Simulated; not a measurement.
**CuO (Tenorite): parallel and opposed starts**

Aim: find out whether CuO (Tenorite) carries moments, and which collinear order costs least.

Program: an electronic-structure code. Level of theory: PBEsol with U = 6 eV on Cu d; plane-wave spin-polarised DFT, collinear, PAW, self-consistent single point; PAW set soft_1. Results are calculated unless marked as measured.

### 1. The structure

The structure is monoclinic, space group C2/c (No. 15). Conventional cell: a = 4.684 Å, b = 3.423 Å, c = 5.129 Å, α = 90.00°, β = 99.54°, γ = 90.00°. Cu has 4 O at 1.95 to 1.96 Å nearest. O has 4 Cu at 1.95 to 1.96 Å nearest. Farther neighbours and most contacts between anions are not listed.

### 2. Run 1 (ferro ++)

A self-consistent run from these starting moments shows which magnetic state they lead to.

All moments start parallel, the simplest order.

Contents of input.yaml:

```yaml
crystal:
  lattice:
    - [2.34185, -1.7113, 0.0]
    - [2.34185, 1.7113, 0.0]
    - [-0.8500274268, 0.0, 5.0578693947]
  atoms:
    - { symbol: Cu, position: [0.0, 0.5, 0.0], spin: 1.0 }
    - { symbol: Cu, position: [0.5, 0.0, 0.5], spin: 1.0 }
    - { symbol: O, position: [0.5816, 0.4184, 0.25] }
    - { symbol: O, position: [0.4184, 0.5816, 0.75] }
magnetization:
  spin_polarized: true
kpoints:
  mp_grid: { grid: [10, 10, 6] }
hamiltonian:
  xc: pbesol
  hubbard:
    sites: [{ species: Cu, l: d, u_eff: 6.0 }]
    projectors: ortho-atomic
  pseudopotentials: { kind: paw, paw: { folder: soft_1 }, xc_functional: pbe }
scf:
  occupations: { method: fermi_dirac, width: 0.05 }
checkpoint:
  write: ground.run
  compress: false
  write_wavefunctions: false
  write_every: 100000
output:
  write_density: true
  write_potential: true
  elf: true
  volumetric_format: npy
```

Started as:

```sh
$ dft run input.yaml --threads 4 --pin off --max-ram 8192MiB --backend cpu --events-out ev --progress --plain --runs-dir out
```

Numbers of over 12 decimals in the logs are rounded to 6 here.

Output:

```text
Engine: dft, aarch64-unknown-linux-gnu
Pseudopotentials: kind: paw
Pseudopotential: Cu, paw, valence charge 19, recommended cutoff 420 eV (normal), soft_1/Cu.paw
Pseudopotential: O, paw, valence charge 6, recommended cutoff 420 eV (normal), soft_1/O.paw
Functional definition: PBEsol
  exchange = pbesol_x
  correlation = pbesol_c
Crystal: 4 atoms, lattice volume = 40.540 Å³
Basis set: ecut = 420 eV, 787 PW (Γ)
Bands: 32, of which v1, the nominal top of the filled ones, is band 25 counted from 1 (24 counted from 0)
Symmetry: 4 space group operations
Space group: C2/c (ITA 15), of the structure as read, at distance tolerance 3.4e-5 Å
Magnetic group: BNS 15.85 (UNI 92), of the structure as read, at distance tolerance 3.4e-5 Å
k-points: 172 of 600
Non-local potential: Cu, projectors of the file, l = 0: 3, l = 1: 2, l = 2: 3, l = 3: 1
Non-local potential: O, projectors of the file, l = 0: 2, l = 1: 2, l = 2: 1
PAW form: soft (Blöchl's): semilocal exchange-correlation on the pseudo side does not see the compensation charge
PAW frozen core: Cu, regenerated for the run's functional, and the local potential with it (the file was generated under x = pbe(κ = 0.804, μ = 0.219515), c = pbe(β = 0.066725))
PAW frozen core: O, regenerated for the run's functional, and the local potential with it (the file was generated under x = pbe(κ = 0.804, μ = 0.219515), c = pbe(β = 0.066725))
PAW one-centre angular grid: Cu, 590 points (default); XC on 64 Gauss nodes
PAW one-centre angular grid: O, 110 points (default); XC on 64 Gauss nodes
Initial density: superposition of atomic densities (chi_scale 0.1, normalization cell, long waves kept (reshape's long-wave potential 0.00 eV rms))
Starting moments: Σ|m| = 2 μB on 2 of 4 sites
Initial wavefunctions: pseudopotential atomic-orbital guess
Functional: x = pbesol(κ = 0.804, μ = 0.123457), c = pbesol(β = 0.046)
SCF iter   1: F=—  HF=-14293.470486 eV  |F-HF|=—  |Δ(HF+E_count)|=         —  Δρ=1.29e-1 (↑7.76e-2 ↓1.29e-1)  dr2=2.29e0  dr2_m=3.40e0  M=0.425 μB ∫|m|=0.469 μB  β_m=0.30  ethr=3.10e-3  ⟨swp⟩=5.2  Hψ=38038  notcnv=0  defer=48
preconditioner: auto → Kerker (q_TF=auto, 2.825 Å⁻¹)  [metal: Δε(μ)=0.001 eV  Ē_g=14.606 eV  σ=0.050 eV  W_gap=0.01  n_scr=20 (ndim 8)  ℏωp=34.0 eV  f_vac=0.000  D(μ)=1.44/eV (n_scr^D=12)]
spin=Collinear: Kerker preconditioning applied to the charge; magnetization (m = ρ↑ − ρ↓) channel mixes plain (no charge-response kernel on spin).
SCF iter   2: F=—  HF=-14293.412530 eV  |F-HF|=—  |Δ(HF+E_count)|=   5.80e-2  Δρ=6.97e-2 (↑6.97e-2 ↓6.41e-2)  dr2=1.88e-1  dr2_m=1.50e0  M=0.507 μB ∫|m|=0.548 μB  β_m=0.30  ethr=3.10e-3  ⟨swp⟩=2.5  Hψ=17740  notcnv=0  defer=577
SCF iter   3: F=—  HF=-14293.656129 eV  |F-HF|=—  |Δ(HF+E_count)|=   2.44e-1  Δρ=5.19e-2 (↑5.19e-2 ↓4.14e-2)  dr2=7.38e-2  dr2_m=7.35e-1  M=0.528 μB ∫|m|=0.564 μB  β_m=0.30  ethr=3.75e-4  ⟨swp⟩=2.0  Hψ=18045  notcnv=0  defer=577
SCF iter   4: F=—  HF=-14293.878806 eV  |F-HF|=—  |Δ(HF+E_count)|=   2.23e-1  Δρ=3.60e-2 (↑3.60e-2 ↓2.60e-2)  dr2=3.79e-2  dr2_m=3.48e-1  M=0.554 μB ∫|m|=0.586 μB  β_m=0.30  ethr=1.48e-4  ⟨swp⟩=2.0  Hψ=17752  notcnv=0  defer=577
SCF iter   5: F=—  HF=-14293.942286 eV  |F-HF|=—  |Δ(HF+E_count)|=   6.35e-2  Δρ=2.56e-2 (↑2.56e-2 ↓1.72e-2)  dr2=2.39e-2  dr2_m=1.70e-1  M=0.568 μB ∫|m|=0.597 μB  β_m=0.30  ethr=7.58e-5  ⟨swp⟩=2.0  Hψ=17971  notcnv=0  defer=577
SCF iter   6: F=—  HF=-14293.969474 eV  |F-HF|=—  |Δ(HF+E_count)|=   2.72e-2  Δρ=1.82e-2 (↑1.82e-2 ↓1.18e-2)  dr2=1.60e-2  dr2_m=8.29e-2  M=0.581 μB ∫|m|=0.607 μB  β_m=0.30  ethr=4.78e-5  ⟨swp⟩=1.0  Hψ=11633  notcnv=0  defer=577
SCF iter   7: F=—  HF=-14293.981266 eV  |F-HF|=—  |Δ(HF+E_count)|=   1.18e-2  Δρ=1.61e-2 (↑7.88e-3 ↓1.61e-2)  dr2=2.00e-2  dr2_m=5.12e-2  M=0.564 μB ∫|m|=0.590 μB  β_m=0.30  ethr=3.20e-5  ⟨swp⟩=2.0  Hψ=17633  notcnv=0  defer=577
SCF iter   8: F=—  HF=-14293.988160 eV  |F-HF|=—  |Δ(HF+E_count)|=   6.89e-3  Δρ=8.59e-3 (↑6.73e-3 ↓8.59e-3)  dr2=7.25e-4  dr2_m=2.17e-2  M=0.584 μB ∫|m|=0.608 μB  β_m=0.30  ethr=3.20e-5  ⟨swp⟩=2.0  Hψ=16900  notcnv=0  defer=578
SCF iter   9: F=—  HF=-14293.992965 eV  |F-HF|=—  |Δ(HF+E_count)|=   4.80e-3  Δρ=6.07e-3 (↑4.32e-3 ↓6.07e-3)  dr2=6.58e-4  dr2_m=9.95e-3  M=0.595 μB ∫|m|=0.618 μB  β_m=1.00  ethr=1.45e-6  ⟨swp⟩=1.5  Hψ=12649  notcnv=0  defer=578
SCF iter  10: F=—  HF=-14293.994235 eV  |F-HF|=—  |Δ(HF+E_count)|=   1.27e-3  Δρ=1.08e-3 (↑1.08e-3 ↓8.99e-4)  dr2=4.19e-4  dr2_m=2.13e-4  M=0.612 μB ∫|m|=0.637 μB  β_m=1.00  ethr=1.32e-6  ⟨swp⟩=2.4  Hψ=19435  notcnv=0  defer=578
[...]
Mixer restart at iter 29: flushing history
spin-set hold released at iteration 29 (site moments' squared step at or under half its running peak, from the soft ceiling on): the magnetisation degrees of freedom join the quasi-Newton model from the next iteration; the mixer history was flushed
SCF iter  30: F=—  HF=-14294.130607 eV  |F-HF|=—  |Δ(HF+E_count)|=   1.65e-1  Δρ=1.36e-2 (↑1.36e-2 ↓9.75e-3)  dr2=1.88e-1  dr2_m=2.14e-3  M=1.959 μB ∫|m|=2.011 μB  β_m=0.38  ethr=8.37e-7  ⟨swp⟩=4.0  Hψ=32230  notcnv=0  defer=593
SCF iter  31: F=—  HF=-14294.104434 eV  |F-HF|=—  |Δ(HF+E_count)|=   2.62e-2  Δρ=7.60e-3 (↑7.60e-3 ↓5.75e-3)  dr2=5.74e-2  dr2_m=1.27e-3  M=1.961 μB ∫|m|=2.017 μB  β_m=0.46  ethr=8.37e-7  ⟨swp⟩=2.8  Hψ=24328  notcnv=0  defer=615
SCF iter  32: F=—  HF=-14294.092736 eV  |F-HF|=—  |Δ(HF+E_count)|=   1.17e-2  Δρ=4.29e-3 (↑2.56e-3 ↓4.29e-3)  dr2=5.29e-3  dr2_m=1.54e-3  M=1.952 μB ∫|m|=2.013 μB  β_m=0.70  ethr=8.37e-7  ⟨swp⟩=3.0  Hψ=23012  notcnv=0  defer=615
SCF iter  33: F=—  HF=-14294.096357 eV  |F-HF|=—  |Δ(HF+E_count)|=   3.62e-3  Δρ=3.53e-3 (↑9.10e-4 ↓3.53e-3)  dr2=2.50e-3  dr2_m=1.15e-3  M=1.939 μB ∫|m|=2.003 μB  β_m=0.85  ethr=8.37e-7  ⟨swp⟩=2.0  Hψ=20969  notcnv=0  defer=615
SCF iter  34: F=—  HF=-14294.097880 eV  |F-HF|=—  |Δ(HF+E_count)|=   1.52e-3  Δρ=9.36e-4 (↑3.64e-4 ↓9.36e-4)  dr2=2.44e-4  dr2_m=1.30e-4  M=1.919 μB ∫|m|=1.984 μB  β_m=0.90  ethr=8.37e-7  ⟨swp⟩=2.2  Hψ=19965  notcnv=0  defer=615
SCF iter  35: F=—  HF=-14294.097906 eV  |F-HF|=—  |Δ(HF+E_count)|=   2.65e-5  Δρ=5.19e-4 (↑5.09e-5 ↓5.19e-4)  dr2=8.08e-5  dr2_m=2.36e-5  M=1.922 μB ∫|m|=1.987 μB  β_m=0.95  ethr=4.87e-7  ⟨swp⟩=2.1  Hψ=16111  notcnv=0  defer=615
SCF iter  36: F=—  HF=-14294.097895 eV  |F-HF|=—  |Δ(HF+E_count)|=   1.16e-5  Δρ=1.20e-4 (↑1.72e-5 ↓1.20e-4)  dr2=4.82e-6  dr2_m=1.17e-6  M=1.922 μB ∫|m|=1.987 μB  β_m=0.98  ethr=1.62e-7  ⟨swp⟩=2.0  Hψ=15620  notcnv=0  defer=615
SCF iter  37: F=—  HF=-14294.097895 eV  |F-HF|=—  |Δ(HF+E_count)|=   4.26e-7  Δρ=6.77e-6 (↑5.41e-6 ↓6.77e-6)  dr2=3.76e-8  dr2_m=2.20e-9  M=1.921 μB ∫|m|=1.987 μB  β_m=0.99  ethr=2.00e-10  ⟨swp⟩=6.4  Hψ=38424  notcnv=0
SCF iter  38: F=-14294.097895 eV  HF=-14294.097895 eV  |F-HF|=5.57e-9  |Δ(HF+E_count)|=   2.48e-8  Δρ=8.22e-6 (↑3.01e-6 ↓8.22e-6)  dr2=2.49e-8  dr2_m=5.69e-9  M=1.921 μB ∫|m|=1.987 μB  ethr=7.53e-11  ⟨swp⟩=2.0  Hψ=21008  notcnv=0
SCF 1 converged in 38 iterations: F = -14294.097895 eV  dr2 = 2.49e-8
  greatest PAW one-centre occupation: 1.000 electrons in one spin orbital (limit 2), on the Cu atom at site 1 (counted from 0), in its partial waves of l = 0
SCF converged after 38 iterations
Magnetization: 1.9213 μB (25.9606 up, 24.0394 down)
Absolute magnetization: 1.9655 μB (∫|ρ↑−ρ↓|, with the PAW one-centre terms)
Spin contamination: 0.0061 ħ² per cell (⟨S²⟩ above its minimum at these occupations)
Per-site moments (μB) at R_I (Å): [(0.601290, 0.804694), (0.601290, 0.804694), (0.328372, 0.804694), (0.328372, 0.804694)]
Free energy (F): -14294.097895 eV
Harris-Foulkes:  -14294.097895 eV  (|F-HF|=5.57e-9)
Internal energy: -14294.091560 eV  (E = F + TS)
E sigma→0 (E₀):  -14294.094727 eV
Entropy (-TS):   -0.006335 eV (-1.584 meV/atom)
Fermi energy:    11.290568 eV
--- Per-component energies (eV) ---
  E_band       = -926.561187
  E_kinetic    = 849.434382
  E_local      = -10555.385988  (includes V_loc(G=0)·N_el)
  E_nonlocal   = 1888.163277
  E_hartree    = 4424.492022
  E_xc         = -275.543899
  E_vxc        = -355.302354  (∫ρ·V_xc dr)
  E_hubbard    = 1.848492  (on-site DFT+U / exact-exchange correction)
  E_vhub       = -52.764178  (the Hubbard potential's part of the band-sum identity)
  E_paw        = -3863.258602  (= ΣΔE_a)
  E_vpaw       = -1549.706137  (= ΣTr[D̂ρ^β])
  E_aug_tail   = 0.003709  (compensation charges beyond the density's cutoff)
  E_ewald      = -6764.327933
  E_core_change = 0.482981  (= ΣΔE_core)
  E_smearing   = -0.006335  (= −TS)
  E_closure    = -0.000000  (closes the sum)
  Σ components = -14294.097895   (vs F -14294.097895, Δ=0.00e0)
--- Band table (eV; the first three rows and the last of 344) ---
  k-point 0 ↑: bands = [... 21 lower, 8.6332, 8.6500, 9.0461, 10.8091, 11.4162, 13.0639, 17.6609, 19.7452, ... 3 higher]
  k-point 1 ↑: bands = [... 21 lower, 8.6542, 8.7649, 8.8257, 10.7665, 11.3047, 13.4963, 17.2092, 20.3764, ... 3 higher]
  k-point 2 ↑: bands = [... 21 lower, 7.9998, 9.0596, 9.1601, 10.6649, 11.0189, 14.4220, 16.3727, 21.7012, ... 3 higher]
  k-point 171 ↓: bands = [... 21 lower, 8.4289, 9.4709, 9.4709, 12.1069, 12.1069, 16.9211, 16.9211, 20.9166, ... 3 higher]
Occupation matrices written to <dir>
```

It took 21 s on 4 threads of Arm Neoverse V1, shared host; peak memory 0.65 GiB; 80 s of CPU time.

The column dr2 measures how far the density is from self-consistency, as an energy; F and HF (Harris–Foulkes) agree once it is small.

Site moment by atom:

```csv
atom,site moment (μB)
Cu1,0.601
Cu2,0.601
O3,0.328
O4,0.328
```

The run ends ferromagnetic, with moments up to 0.601 μB.

Spin density in the ac plane of the conventional cell at fractional y = 0.250, with atoms of Cu within 0.2 Å of it.

Values in e/Å³, 15 rows by 14 columns, each cell a mean:
```
0.0 0.0 0.4 1.5 1.0 0.2 0.0 0.0 0.0 0.0 0.0 0.0 0.0 0.0
0.0 0.0 0.1 0.1 0.2 0.1 0.0 0.0 0.0 0.0 0.0 0.0 0.0 0.0
0.0 0.0 0.0 0.0 0.0 0.0 0.0 0.1 0.1 0.0 0.0 0.0 0.0 0.0
0.0 0.0 0.0 0.0 0.0 0.0 0.1 0.1 0.1 0.0 0.0 0.0 0.0 0.0
0.0 0.0 0.0 0.0 0.0 0.0 0.1 0.1 0.0 0.0 0.0 0.0 0.0 0.0
0.0 0.0 0.0 0.0 0.0 0.0 0.0 0.0 0.0 0.1 0.2 0.1 0.1 0.0
0.0 0.0 0.0 0.0 0.0 0.0 0.0 0.0 0.0 0.5 1.4 0.9 0.1 0.0
0.0 0.0 0.0 0.0 0.0 0.0 0.0 0.0 0.0 0.5 2.2 1.4 0.1 0.0
0.0 0.0 0.0 0.0 0.0 0.0 0.0 0.0 0.0 0.3 0.6 0.5 0.1 0.0
0.0 0.0 0.0 0.0 0.0 0.0 0.0 0.0 0.0 0.0 0.0 0.0 0.0 0.0
0.1 0.1 0.0 0.0 0.0 0.0 0.0 0.0 0.0 0.0 0.0 0.0 0.0 0.1
0.1 0.0 0.0 0.0 0.0 0.0 0.0 0.0 0.0 0.0 0.0 0.0 0.0 0.1
0.0 0.0 0.0 0.0 0.0 0.0 0.0 0.0 0.0 0.0 0.0 0.0 0.0 0.0
0.0 0.0 0.3 0.6 0.5 0.1 0.0 0.0 0.0 0.0 0.0 0.0 0.0 0.0
0.0 0.0 0.5 2.1 1.3 0.1 0.0 0.0 0.0 0.0 0.0 0.0 0.0 0.0
```
Columns run along a (4.7 Å), rows up along c (5.1 Å), edges of the conventional cell, whose origin can differ from the input's. Atoms in or near the plane, at fractional coordinates: Cu at (0.25, 0.00), Cu at (0.75, 0.50).

Valence density in the ac plane of the conventional cell at fractional y = 0.250, with atoms of Cu within 0.2 Å of it. It is the smooth field of the valence electrons, not physical close to the nuclei.

Ten steps, logarithmic in the rise over the least value, from '_' (0 e/Å³) to '@' (56 e/Å³), each cell a mean:
```
__::**@@##--..______________
__..--==--........__________
____........::::..__________
__________..::--::..________
__________..::::........____
____________......::====::__
________________..++%%%%==..
________________::##@@%%==..
________________::++##++::..
....____________..::::......
--::..__________________..::
--::..__________________..::
......::::..____________....
__..--****--..______________
__::**@@@@==..______________
```
Columns run along a (4.7 Å), rows up along c (5.1 Å), edges of the conventional cell, whose origin can differ from the input's. Atoms in or near the plane, at fractional coordinates: Cu at (0.25, 0.00), Cu at (0.75, 0.50).

ELF in the ac plane of the conventional cell at fractional y = 0.250, with atoms of Cu within 0.2 Å of it. It is the smooth field of the valence electrons, not physical close to the nuclei.

Ten even steps from '0' (0.04) to '9' (0.80), each cell a mean:
```
11253112210000
11111146630000
21111599851001
31003799951012
21003799721111
10001566311111
00000121115411
10000001138511
44200001113212
87410011111137
99510122110269
98410122100389
85111111000268
31122110000134
11275110000001
```
Columns run along a (4.7 Å), rows up along c (5.1 Å), edges of the conventional cell, whose origin can differ from the input's. Atoms in or near the plane, at fractional coordinates: Cu at (0.25, 0.00), Cu at (0.75, 0.50).

### 3. Start 2: antiferro q=(1/2,1/2,1/2) +−+−

Wavevectors q are in fractions of the reciprocal vectors of the first cell as typed.

Opposed moments come next.

The shells start from the occupation matrices of the lowest run so far, in the hope that the orders share one orbital state.

This order needs a doubled cell of 8 atoms.

Contents of input.yaml:

```yaml
crystal:
  lattice:
    - [4.6837, -3.4226, 0.0]
    - [4.6837, 0.0, 0.0]
    - [1.4918225732, -1.7113, 5.0578693947]
  atoms:
    - { symbol: Cu, position: [0.75, 0.5, 0.0], spin: 1.0 }
    - { symbol: Cu, position: [0.25, 0.5, 0.0], spin: -1.0 }
    - { symbol: Cu, position: [0.0, 0.0, 0.5], spin: 1.0 }
    - { symbol: Cu, position: [0.5, 0.0, 0.5], spin: -1.0 }
    - { symbol: O, position: [0.9566, 0.4184, 0.25] }
    - { symbol: O, position: [0.4566, 0.4184, 0.25] }
    - { symbol: O, position: [0.5434, 0.5816, 0.75] }
    - { symbol: O, position: [0.0434, 0.5816, 0.75] }
magnetization:
  spin_polarized: true
kpoints:
  mp_grid: { grid: [10, 10, 10] }
hamiltonian:
  xc: pbesol
  hubbard:
    occupation_matrices:
      a0_more:
        matrix:
          - [0.9969, -0.001, -0.0009, -0.0009, 0.0032]
          - [-0.001, 0.9932, 0.0024, -0.0022, 0.002]
          - [-0.0009, 0.0024, 0.9944, 0.0004, 0.0034]
          - [-0.0009, -0.0022, 0.0004, 0.9968, 0.0022]
          - [0.0032, 0.002, 0.0034, 0.0022, 0.9888]
      a0_less:
        matrix:
          - [0.9949, 0.0033, -0.0046, 0.0004, 0.0045]
          - [0.0033, 0.6731, 0.2274, -0.1072, -0.0442]
          - [-0.0046, 0.2274, 0.8331, 0.0743, 0.0372]
          - [0.0004, -0.1072, 0.0743, 0.9591, -0.0128]
          - [0.0045, -0.0442, 0.0372, -0.0128, 0.9784]
      a1_more:
        matrix:
          - [0.9969, -0.001, 0.0009, -0.0009, -0.0032]
          - [-0.001, 0.9932, -0.0024, -0.0022, -0.002]
          - [0.0009, -0.0024, 0.9944, -0.0004, 0.0034]
          - [-0.0009, -0.0022, -0.0004, 0.9968, -0.0022]
          - [-0.0032, -0.002, 0.0034, -0.0022, 0.9888]
      a1_less:
        matrix:
          - [0.9949, 0.0033, 0.0046, 0.0004, -0.0045]
          - [0.0033, 0.6731, -0.2274, -0.1072, 0.0442]
          - [0.0046, -0.2274, 0.8331, -0.0743, 0.0372]
          - [0.0004, -0.1072, -0.0743, 0.9591, 0.0128]
          - [-0.0045, 0.0442, 0.0372, 0.0128, 0.9784]
    sites:
      - { site: 0, l: d, u_eff: 6.0, starting_ns: [{ spin: up, occupation_matrix: a0_more }, { spin: down, occupation_matrix: a0_less }] }
      - { site: 1, l: d, u_eff: 6.0, starting_ns: [{ spin: up, occupation_matrix: a0_less }, { spin: down, occupation_matrix: a0_more }] }
      - { site: 2, l: d, u_eff: 6.0, starting_ns: [{ spin: up, occupation_matrix: a1_more }, { spin: down, occupation_matrix: a1_less }] }
      - { site: 3, l: d, u_eff: 6.0, starting_ns: [{ spin: up, occupation_matrix: a1_less }, { spin: down, occupation_matrix: a1_more }] }
    projectors: ortho-atomic
  pseudopotentials: { kind: paw, paw: { folder: soft_1 }, xc_functional: pbe }
scf:
  occupations: { method: fermi_dirac, width: 0.05 }
  lower_state_search: "off"
checkpoint:
  write: ground.run
  compress: false
  write_wavefunctions: false
  write_every: 100000
```

Output:

```text
[...]
Crystal: 8 atoms, lattice volume = 81.080 Å³
Basis set: ecut = 420 eV, 1589 PW (Γ)
Bands: 63, of which v1, the nominal top of the filled ones, is band 50 counted from 1 (49 counted from 0)
Symmetry: 2 space group operations
[...]
k-points: 282 of 1000 (time reversal used)
[...]
Starting moments: Σ|m| = 4 μB on 4 of 8 sites
Starting magnetic order: antiferromagnet; a translation exchanges its spin sublattices: spin-degenerate at every k-point
[...]
iter 1 solved again at ethr=8.81e-4 eV; its pass at ethr=3.10e-3 eV (dr2=8.81e-1 eV) is discarded
[...]
SCF iter   2: F=—  HF=-28587.748427 eV  |F-HF|=—  |Δ(HF+E_count)|=   4.37e-1  Δρ=4.16e-2 (↑4.16e-2 ↓4.16e-2)  dr2=4.89e-1  dr2_m=7.85e-1  M=0.000 μB ∫|m|=2.856 μB  β_m=0.30  ethr=8.81e-4  ⟨swp⟩=2.0  Hψ=21412  notcnv=0  defer=1
[...]
spin=Collinear: Resta preconditioning applied to the charge; magnetization (m = ρ↑ − ρ↓) channel mixes plain (no charge-response kernel on spin).
SCF iter   3: F=—  HF=-28588.066721 eV  |F-HF|=—  |Δ(HF+E_count)|=   3.18e-1  Δρ=2.98e-2 (↑2.98e-2 ↓2.98e-2)  dr2=2.86e-1  dr2_m=3.90e-1  M=0.000 μB ∫|m|=2.884 μB  β_m=0.30  ethr=4.89e-4  ⟨swp⟩=2.0  Hψ=22464  notcnv=0  defer=1648
[...]
SCF iter  11: F=—  HF=-28588.416673 eV  |F-HF|=—  |Δ(HF+E_count)|=   1.24e-3  Δρ=1.11e-4 (↑1.11e-4 ↓1.11e-4)  dr2=2.84e-6  dr2_m=7.54e-6  M=0.000 μB ∫|m|=2.914 μB  β_m=0.30  ethr=9.03e-9  ⟨swp⟩=2.0  Hψ=30413  notcnv=0  defer=1660
[...]
spin-set hold released at iteration 11 (site moments contracting): the magnetisation degrees of freedom join the quasi-Newton model from the next iteration; the mixer history was flushed
SCF iter  12: F=—  HF=-28588.417298 eV  |F-HF|=—  |Δ(HF+E_count)|=   6.26e-4  Δρ=1.05e-4 (↑1.05e-4 ↓1.05e-4)  dr2=2.15e-6  dr2_m=6.96e-6  M=0.000 μB ∫|m|=2.914 μB  β_m=0.65  ethr=2.84e-9  ⟨swp⟩=2.0  Hψ=30295  notcnv=0  defer=1660
[...]
SCF iter  17: F=-28588.417953 eV  HF=-28588.417953 eV  |F-HF|=9.73e-9  |Δ(HF+E_count)|=   9.30e-8  Δρ=2.46e-6 (↑2.46e-6 ↓2.46e-6)  dr2=8.36e-9  dr2_m=7.89e-10  M=0.000 μB ∫|m|=2.912 μB  ethr=1.00e-10  ⟨swp⟩=2.0  Hψ=32994  notcnv=0
SCF 1 converged in 17 iterations: F = -28588.417953 eV  dr2 = 8.36e-9
[...]
SCF converged after 17 iterations
Magnetization: 0.0000 μB (50.0000 up, 50.0000 down)
Absolute magnetization: 2.9040 μB (∫|ρ↑−ρ↓|, with the PAW one-centre terms)
[...]
Per-site moments (μB) at R_I (Å): [(0.551403, 0.804694), (-0.551403, 0.804694), (0.551403, 0.804694), (-0.551403, 0.804694), (7.092993019814427e-17, 0.804694), (-7.689592735279113e-17, 0.804694), (0.013603, 0.804694), (-0.013603, 0.804694)]
Free energy (F): -28588.417953 eV
[...]
Internal energy: -28588.417621 eV  (E = F + TS)
E sigma→0 (E₀):  -28588.417787 eV
Entropy (-TS):   -0.000333 eV (-0.042 meV/atom)
Fermi energy:    11.367469 eV
[...]
--- Specified on-site occupations, and those of the state reported ---
  electrons in the specified blocks: 37.6348 specified, 37.7112 found
  site 2 (l=d) ↓: largest change of an orbital's occupation 0.0252; electrons 4.4386 specified, 4.4673 found; spectral distance 0.0236
  site 3 (l=d) ↑: largest change of an orbital's occupation 0.0252; electrons 4.4386 specified, 4.4673 found; spectral distance 0.0236
[...]
Occupation matrices written to <dir>
```

Elapsed: 72 s, on 4 threads; peak memory 1.9 GiB.

Site moment by atom:

```csv
atom,site moment (μB)
Cu1,0.551
Cu2,-0.551
Cu3,0.551
Cu4,-0.551
O5,0.000
O6,0.000
O7,0.014
O8,-0.014
```

The run ends antiferromagnetic, with moments up to 0.551 μB, 27.8 meV an atom below the first run in free energy.

[end of part 1 of 3]

[Logs and program files are shortened in this print: banners, set-up blocks, solver, clock and traceback lines can be left out without a mark of their own.]

[Logs are printed without paths, hosts, clocks, repeated set-up lines and the standing remarks that a program may print on its own settings, such as how far it seeks lower states.]

[Hosts, paths, dates, database ids (printed as entryN), source tags and the programs' standing remarks are cut or masked in the printed files.]

[Where a cell is said to come from a database of computed structures, the database is the Materials Project.]
